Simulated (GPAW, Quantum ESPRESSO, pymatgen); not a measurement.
**How much do settings move the PBEsol cell of YRh2?**

The experiment: a structure determination of YRh2 (Zeitschrift fuer Metallkunde 64 197 1973; from the Crystallography Open Database) gives coordinates of symmetry Fd-3m and, in the standard setting, a = 7.4980 Å; the temperature isn't stated. Of 2 other database entries left by a screen for date, conditions and known doubts (one for each paper, copies merged, outliers from papers on other subjects dropped), 1 agrees within 0.3 % on the edges; their volumes differ by -1.6 to -0.4 %. The calculations give a static lattice, without the thermal and zero-point expansion that the measured cell holds, so a cell somewhat smaller than measured can be the better one. The base settings aren't converged: a higher cutoff moves the PBEsol volume by +0.5 %. Before PBEsol is judged against this, how far do numerical settings move its result?

Main program and level: Quantum ESPRESSO 7.5; plane-wave DFT, scalar-relativistic, without spin-orbit coupling; levels PBEsol, program as each step says.

## 1. The starting structure

The structure is cubic, space group Fd-3m (No. 227). The conventional cell has a = 7.498 Å, b = 7.498 Å, c = 7.498 Å, α = 90.00°, β = 90.00°, γ = 90.00°. Nearest to Y lie 12 Rh at 3.11 Å and 4 Y at 3.25 Å. Nearest to Rh lie 6 Rh at 2.65 Å and 6 Y at 3.11 Å. Farther neighbours are not listed.

## 2. PBEsol, the base run (Quantum ESPRESSO, GBRV 1.5 ultrasoft)

The work starts with PBEsol at the base settings of this series. The cutoff is 544 eV.

pw.in

```
&control
  calculation = 'vc-relax'
  pseudo_dir = './'
  outdir = './tmp'
  disk_io = 'none'
  tstress = .true.
  tprnfor = .true.
  forc_conv_thr = 3.89e-04
  etot_conv_thr = 1.0e-4
  nstep = 60
/
&system
  ibrav = 0
  nat = 6
  ntyp = 2
  ecutwfc = 40
  ecutrho = 240
  occupations = 'smearing'
  smearing = 'fd'
  degauss = 0.00367
/
&electrons
  conv_thr = 3.0e-08
  mixing_beta = 0.4
  electron_maxstep = 120
/
&ions
/
&cell
  press_conv_thr = 0.15
/
ATOMIC_SPECIES
  Y 88.906 y_pbesol_v1.4.uspp.F.UPF
  Rh 102.906 rh_pbesol_v1.4.uspp.F.UPF
CELL_PARAMETERS angstrom
  0.00000000 3.74900000 3.74900000
  3.74900000 0.00000000 3.74900000
  3.74900000 3.74900000 0.00000000
ATOMIC_POSITIONS crystal
  Y 0.00000000 0.00000000 0.00000000
  Y 0.25000000 0.25000000 0.25000000
  Rh 0.62500000 0.62500000 0.62500000
  Rh 0.12500000 0.62500000 0.62500000
  Rh 0.62500000 0.62500000 0.12500000
  Rh 0.62500000 0.12500000 0.62500000
K_POINTS automatic
  8 8 8 0 0 0
```

Started as:

```
$ OMP_NUM_THREADS=1 mpirun -n 4 pw.x -nk 4 -in pw.in > pw.x.log
```

The program printed:

```text
Program PWSCF v.7.5 starts

     This program is part of the open-source Quantum ESPRESSO suite
     for quantum simulation of materials; please cite
         "P. Giannozzi et al., J. Phys.:Condens. Matter 21 395502 (2009);
         "P. Giannozzi et al., J. Phys.:Condens. Matter 29 465901 (2017);
         "P. Giannozzi et al., J. Chem. Phys. 152 154105 (2020);
          URL
     in publications or presentations arising from this work. More details at

     Parallel version (MPI & OpenMP), running on       4 processor cores
     Number of MPI processes:                 4
     Threads/MPI process:                     1

     MPI processes distributed on     1 nodes
     197995 MiB available memory on the printing compute node when the environment starts

     Current dimensions of program PWSCF are:
     Max number of different atomic species (ntypx) = 10
     Max number of k-points (npk) =  40000
     Max angular momentum in pseudopotentials (lmaxx) =  4
     Message from routine setup:
     using ibrav=0 with symmetry is DISCOURAGED, use correct ibrav instead

     K-points division:     npool     =       4
     Subspace diagonalization in iterative solution of the eigenvalue problem:
     a serial algorithm will be used

     G-vector sticks info
     --------------------
     sticks:   dense  smooth     PW     G-vecs:    dense   smooth      PW
     Sum        1663    1111    313                44735    24309    3839

     Using Slab Decomposition

     bravais-lattice index     =            0
     lattice parameter (alat)  =      10.0191  a.u.
     unit-cell volume          =     711.1692 (a.u.)^3
     number of atoms/cell      =            6
     number of atomic types    =            2
     number of electrons       =        82.00
     number of Kohn-Sham states=           49
     kinetic-energy cutoff     =      40.0000  Ry
     charge density cutoff     =     240.0000  Ry
     scf convergence threshold =      3.0E-08
     mixing beta               =       0.4000
     number of iterations used =            8  plain     mixing
     energy convergence thresh.=      1.0E-04
     force convergence thresh. =      3.9E-04
     press convergence thresh. =      1.5E-01
     Exchange-correlation= SLA  PW   PSX  PSC
                           (   1   4  10   8   0   0   0)
     nstep                     =           60

     celldm(1)=  10.019114  celldm(2)=   0.000000  celldm(3)=   0.000000
     celldm(4)=   0.000000  celldm(5)=   0.000000  celldm(6)=   0.000000

     crystal axes: (cart. coord. in units of alat)
               a(1) = (   0.000000   0.707107   0.707107 )
               a(2) = (   0.707107   0.000000   0.707107 )
               a(3) = (   0.707107   0.707107   0.000000 )

     reciprocal axes: (cart. coord. in units 2 pi/alat)
               b(1) = ( -0.707107  0.707107  0.707107 )
               b(2) = (  0.707107 -0.707107  0.707107 )
               b(3) = (  0.707107  0.707107 -0.707107 )

     PseudoPot. # 1 for Y  read from file:
     ./y_pbesol_v1.4.uspp.F.UPF
     Pseudo is Ultrasoft + core correction, Zval = 11.0
     Generated by new atomic code, or converted to UPF format
     Using radial grid of  885 points,  6 beta functions with:
                l(1) =   0
                l(2) =   0
                l(3) =   1
                l(4) =   1
                l(5) =   2
                l(6) =   2
     Q(r) pseudized with  8 coefficients,  rinner =    1.200   1.200   1.200
                                                       1.200   1.200

     PseudoPot. # 2 for Rh read from file:
     ./rh_pbesol_v1.4.uspp.F.UPF
     Pseudo is Ultrasoft + core correction, Zval = 15.0
     Generated by new atomic code, or converted to UPF format
     Using radial grid of  969 points,  7 beta functions with:
                l(1) =   0
                l(2) =   0
                l(3) =   1
                l(4) =   1
[...]
Q(r) pseudized with  8 coefficients,  rinner =    1.200   1.200   1.200
                                                       1.200   1.200

     atomic species   valence    mass     pseudopotential
     Y                11.00    88.90600     Y ( 1.00)
     Rh               15.00   102.90600     Rh( 1.00)

     48 Sym. Ops., with inversion, found (24 have fractional translation)

   Cartesian axes

     site n.     atom                  positions (alat units)
         1        Y      tau(   1) = (   0.0000000   0.0000000   0.0000000  )
         2        Y      tau(   2) = (   0.3535534   0.3535534   0.3535534  )
         3        Rh     tau(   3) = (   0.8838835   0.8838835   0.8838835  )
         4        Rh     tau(   4) = (   0.8838835   0.5303301   0.5303301  )
         5        Rh     tau(   5) = (   0.5303301   0.5303301   0.8838835  )
         6        Rh     tau(   6) = (   0.5303301   0.8838835   0.5303301  )

     number of k points=    29  Fermi-Dirac smearing, width (Ry)=  0.0037
     [... k-point list left out ...]

     Dense  grid:    44735 G-vectors     FFT dimensions: (  60,  60,  60)

     Smooth grid:    24309 G-vectors     FFT dimensions: (  48,  48,  48)

     Estimated max dynamical RAM per process >     120.13 MB

     Estimated total dynamical RAM >     447.74 MB

[...]
b(2) = (  0.713162 -0.713162  0.713162 )
               b(3) = (  0.713162  0.713162 -0.713162 )

     PseudoPot. # 1 for Y  read from file:
     ./y_pbesol_v1.4.uspp.F.UPF
     Pseudo is Ultrasoft + core correction, Zval = 11.0
     Generated by new atomic code, or converted to UPF format
     Using radial grid of  885 points,  6 beta functions with:
[...]
Q(r) pseudized with  8 coefficients,  rinner =    1.200   1.200   1.200
                                                       1.200   1.200

     PseudoPot. # 2 for Rh read from file:
     ./rh_pbesol_v1.4.uspp.F.UPF
     Pseudo is Ultrasoft + core correction, Zval = 15.0
     Generated by new atomic code, or converted to UPF format
     Using radial grid of  969 points,  7 beta functions with:
[...]
l(3) =   1
                l(4) =   1
                l(5) =   2
                l(6) =   2
                l(7) =   2
     Q(r) pseudized with  8 coefficients,  rinner =    1.200   1.200   1.200
                                                       1.200   1.200

     atomic species   valence    mass     pseudopotential
     Y                11.00    88.90600     Y ( 1.00)
     Rh               15.00   102.90600     Rh( 1.00)

     48 Sym. Ops., with inversion, found (24 have fractional translation)

   Cartesian axes

     site n.     atom                  positions (alat units)
         1        Y      tau(   1) = (   0.0000000  -0.0000000  -0.0000000  )
         2        Y      tau(   2) = (   0.3505514   0.3505514   0.3505514  )
         3        Rh     tau(   3) = (   0.8763785   0.8763785   0.8763785  )
         4        Rh     tau(   4) = (   0.8763785   0.5258271   0.5258271  )
         5        Rh     tau(   5) = (   0.5258271   0.5258271   0.8763785  )
         6        Rh     tau(   6) = (   0.5258271   0.8763785   0.5258271  )

     number of k points=    29  Fermi-Dirac smearing, width (Ry)=  0.0037
     [... k-point list left out ...]

     Dense  grid:    43599 G-vectors     FFT dimensions: (  60,  60,  60)

     Smooth grid:    23505 G-vectors     FFT dimensions: (  40,  40,  40)

     Estimated max dynamical RAM per process >     118.30 MB

     Estimated total dynamical RAM >     441.28 MB

     Initial potential from superposition of free atoms

     starting charge      79.9914, renormalised to      82.0000

[...]
Starting wfcs are   74 randomized atomic wfcs

[...]
per-process dynamical memory:    78.6 Mb

     Self-consistent Calculation

[...]
c_bands:  1 eigenvalues not converged
[...]
total energy              =    -870.27452367 Ry
[...]
iteration #  9     ecut=    40.00 Ry     beta= 0.40
     Davidson diagonalization with overlap
     ethr =  8.86E-08,  avg # of iterations =  1.2

[...]
total cpu time spent up to now is      412.9 secs

     total energy              =    -870.27453049 Ry
     estimated scf accuracy    <       0.00000220 Ry

     iteration # 10     ecut=    40.00 Ry     beta= 0.40
     Davidson diagonalization with overlap
     ethr =  2.68E-09,  avg # of iterations =  4.5

[...]
total cpu time spent up to now is      420.2 secs

     total energy              =    -870.27453131 Ry
     estimated scf accuracy    <       0.00000002 Ry

     iteration # 11     ecut=    40.00 Ry     beta= 0.40
     Davidson diagonalization with overlap
     ethr =  2.60E-11,  avg # of iterations =  5.0

     negative rho (up, down):  2.297E-01 0.000E+00

     total cpu time spent up to now is      428.8 secs

     total energy              =    -870.27453133 Ry
     estimated scf accuracy    <       0.00000003 Ry

     iteration # 12     ecut=    40.00 Ry     beta= 0.40
     Davidson diagonalization with overlap
     ethr =  2.60E-11,  avg # of iterations =  1.0

     negative rho (up, down):  2.297E-01 0.000E+00

     total cpu time spent up to now is      433.9 secs

     total energy              =    -870.27453133 Ry
     estimated scf accuracy    <          4.3E-09 Ry

     iteration # 13     ecut=    40.00 Ry     beta= 0.40
     Davidson diagonalization with overlap
     ethr =  5.23E-12,  avg # of iterations =  2.4

     negative rho (up, down):  2.297E-01 0.000E+00

     total cpu time spent up to now is      439.7 secs

     End of self-consistent calculation
     [... eigenvalues left out ...]
     the Fermi energy is    17.5458 ev

!    total energy              =    -870.27453133 Ry
     estimated scf accuracy    <          1.6E-10 Ry
     smearing contrib. (-TS)   =      -0.00152463 Ry
     internal energy E=F+TS    =    -870.27300671 Ry

     The total energy is F=E-TS. E is the sum of the following terms:
     one-electron contribution =    -200.89592396 Ry
     hartree contribution      =     159.69597252 Ry
     xc contribution           =    -173.91549699 Ry
     ewald contribution        =    -655.15755827 Ry

     convergence has been achieved in  13 iterations

     negative rho (up, down):  2.297E-01 0.000E+00

     Forces acting on atoms (cartesian axes, Ry/au):

[...]
atom    2 type  1   force =    -0.00000000    0.00000000    0.00000000
     atom    3 type  2   force =     0.00000000   -0.00000000    0.00000000
     atom    4 type  2   force =     0.00000000   -0.00000000    0.00000000
     atom    5 type  2   force =     0.00000000   -0.00000000    0.00000000
     atom    6 type  2   force =    -0.00000000    0.00000000    0.00000000

     Total force =     0.000000     Total SCF correction =     0.000000

     Computing stress (Cartesian axis) and pressure

     negative rho (up, down):  2.297E-01 0.000E+00
          total   stress  (Ry/bohr**3)                   (kbar)     P=       -3.45
  -0.00002347  -0.00000000   0.00000000           -3.45       -0.00        0.00
  -0.00000000  -0.00002347  -0.00000000           -0.00       -3.45       -0.00
   0.00000000  -0.00000000  -0.00002347            0.00       -0.00       -3.45

     Message from routine punch:
     Nothing written, as per user request (disk_io='none')

     [... timings left out ...]
=------------------------------------------------------------------------------=
   JOB DONE.
=------------------------------------------------------------------------------=
```

Wall time 7.4 min (4 MPI ranks of AMD EPYC 7571, shared host); peak memory 0.73 GiB; 30 min of CPU time.

Relaxation path:

```
step  energy less that of the first step (eV)  largest force (eV/Å)  volume (Å³)
   1                                   0.0000                0.0000       105.38
   2                                  -0.0388                0.0000       102.92
   3                                  -0.0390                0.0000       102.70
   4                                  -0.0390                0.0000       102.72
   5                                  -0.0225                0.0000       102.72
```

```
conventional cell, symmetrised  before  after  change
                         a (Å)   7.498  7.434  -0.8 %
                         b (Å)   7.498  7.434  -0.8 %
                         c (Å)   7.498  7.434  -0.8 %
              volume (Å³/atom)   17.56  17.12  -2.5 %
```

Final coordinates:

```
CELL_PARAMETERS angstrom
0.00000 3.71717 3.71717
3.71717 0.00000 3.71717
3.71717 3.71717 0.00000
ATOMIC_POSITIONS crystal
Y 0.00000 0.00000 0.00000
Y 0.25000 0.25000 0.25000
Rh 0.62500 0.62500 0.62500
Rh 0.12500 0.62500 0.62500
Rh 0.62500 0.62500 0.12500
Rh 0.62500 0.12500 0.62500
```

Quantum ESPRESSO ends a cell relaxation with one calculation on a basis chosen anew, whose energy isn't comparable with those of the walk. The program keeps the symmetry of the start, so no distortion to lower symmetry was tested.

Conventional cell: a = 7.4343 Å (-0.85 %); volume 17.120 Å³ an atom.

The last calculation, on a fresh basis, leaves -0.35 GPa. That residue limits the comparison, and a cutoff test may show a larger error.

PBEsol: volume error -2.5 %.

## 3. PBEsol, k-mesh 4×4×4

This run takes the base input with another k-mesh, to see whether the cell has converged in Brillouin-zone sampling.

Edit pw.in of step 2 so:

```diff
@@ -46,2 +46,2 @@
 K_POINTS automatic
-  8 8 8 0 0 0
+  4 4 4 0 0 0
```

The program printed:

```text
[banner, memory and clock lines left out]
Program PWSCF v.7.5 starts

          URL

     Message from routine setup:
     using ibrav=0 with symmetry is DISCOURAGED, use correct ibrav instead

     G-vector sticks info

     bravais-lattice index     =            0
     lattice parameter (alat)  =      10.0191  a.u.
     unit-cell volume          =     711.1692 (a.u.)^3
     number of atoms/cell      =            6
[...]
Computing stress (Cartesian axis) and pressure

     negative rho (up, down):  2.303E-01 0.000E+00
          total   stress  (Ry/bohr**3)                   (kbar)     P=       -3.79
[...]
-0.00000000  -0.00002579  -0.00000000           -0.00       -3.79       -0.00
  -0.00000000  -0.00000000  -0.00002579           -0.00       -0.00       -3.79

     Message from routine punch:
     Nothing written, as per user request (disk_io='none')

     [... timings left out ...]
[key lines of the parts left out:]
!    total energy              =    -870.26603296 Ry
the Fermi energy is    17.4222 ev
convergence has been achieved in  13 iterations
```

Run time: 2.6 min. Hardware: 4 MPI ranks; peak memory 0.67 GiB.

Conventional cell: a = 7.4379 Å (-0.80 %); volume 17.145 Å³ an atom.

The last calculation, on a fresh basis, leaves -0.38 GPa. That residue limits the comparison, and a cutoff test may show a larger error.

PBEsol, k-mesh 4×4×4: volume error -2.4 %, against -2.5 % for PBEsol; the edges move by 0.05 % at most.

## 4. PBEsol, cutoff 735 eV

This run takes the base input with another plane-wave cutoff, for wavefunctions and density alike. Stress converges more slowly with the basis than energy does, so cells feel a low cutoff first.

Edit pw.in of step 3 so:

```diff
@@ -15,4 +15,4 @@
   ntyp = 2
-  ecutwfc = 40
-  ecutrho = 240
+  ecutwfc = 54
+  ecutrho = 324
   occupations = 'smearing'
@@ -46,2 +46,2 @@
 K_POINTS automatic
-  4 4 4 0 0 0
+  8 8 8 0 0 0
```

The program printed:

```text
[banner, memory and clock lines left out]
Program PWSCF v.7.5 starts

          URL

     Message from routine setup:
     using ibrav=0 with symmetry is DISCOURAGED, use correct ibrav instead

     G-vector sticks info

     bravais-lattice index     =            0
     lattice parameter (alat)  =      10.0191  a.u.
     unit-cell volume          =     711.1692 (a.u.)^3
     number of atoms/cell      =            6
[...]
Computing stress (Cartesian axis) and pressure

     negative rho (up, down):  2.297E-01 0.000E+00
          total   stress  (Ry/bohr**3)                   (kbar)     P=       -0.00
[...]
0.00000000  -0.00000002  -0.00000000            0.00       -0.00       -0.00
   0.00000000  -0.00000000  -0.00000002            0.00       -0.00       -0.00

     Message from routine punch:
     Nothing written, as per user request (disk_io='none')

     [... timings left out ...]
[key lines of the parts left out:]
!    total energy              =    -870.27872907 Ry
the Fermi energy is    17.4467 ev
convergence has been achieved in  13 iterations
```

It took 12 min on 4 MPI ranks; peak memory 0.83 GiB.

Conventional cell: a = 7.4458 Å (-0.70 %); volume 17.200 Å³ an atom.

PBEsol, cutoff 735 eV: volume error -2.1 %, against -2.5 % for PBEsol; the edges move by 0.15 % at most.

## 5. PBEsol, cutoff 408 eV

This run takes the base input with another plane-wave cutoff, for wavefunctions and density alike. Stress converges more slowly with the basis than energy does, so cells feel a low cutoff first.

Edit pw.in of step 4 so:

```diff
@@ -15,4 +15,4 @@
   ntyp = 2
-  ecutwfc = 54
-  ecutrho = 324
+  ecutwfc = 30
+  ecutrho = 180
   occupations = 'smearing'
```

The program printed:

```text
[banner, memory and clock lines left out]
Program PWSCF v.7.5 starts

          URL

     Message from routine setup:
     using ibrav=0 with symmetry is DISCOURAGED, use correct ibrav instead

     G-vector sticks info

     bravais-lattice index     =            0
     lattice parameter (alat)  =      10.0191  a.u.
     unit-cell volume          =     711.1692 (a.u.)^3
     number of atoms/cell      =            6
[...]
Computing stress (Cartesian axis) and pressure

     negative rho (up, down):  2.207E-01 0.000E+00
          total   stress  (Ry/bohr**3)                   (kbar)     P=     -277.80
[...]
-0.00000000  -0.00188843  -0.00000000           -0.00     -277.80       -0.00
   0.00000000   0.00000000  -0.00188843            0.00        0.00     -277.80

     Message from routine punch:
     Nothing written, as per user request (disk_io='none')

     [... timings left out ...]
[key lines of the parts left out:]
!    total energy              =    -869.92204688 Ry
the Fermi energy is    19.7816 ev
convergence has been achieved in  14 iterations
```

The job ended after 4.1 min (4 MPI ranks; peak memory 0.48 GiB; 16 min of CPU time).

Conventional cell: a = 7.1924 Å (-4.08 %); volume 15.503 Å³ an atom.

The last calculation, on a fresh basis, leaves -27.78 GPa. So large a residue means that the walk and the final basis disagree, and the cell can't be trusted at this setting.

PBEsol, cutoff 408 eV: volume error -11.7 %, against -2.5 % for PBEsol; the edges move by 3.25 % at most.

It is left out of the comparison.

(Continued in part 2 of 2.)

[Logs are printed without paths, hosts, clocks, repeated set-up lines and the standing remarks that a program may print on its own settings, such as how far it seeks lower states.]

[Hosts, paths, dates, database ids (printed as entryN), source tags and the programs' standing remarks are cut or masked in the printed files.]

[Quantum ESPRESSO's closing line is left out.]
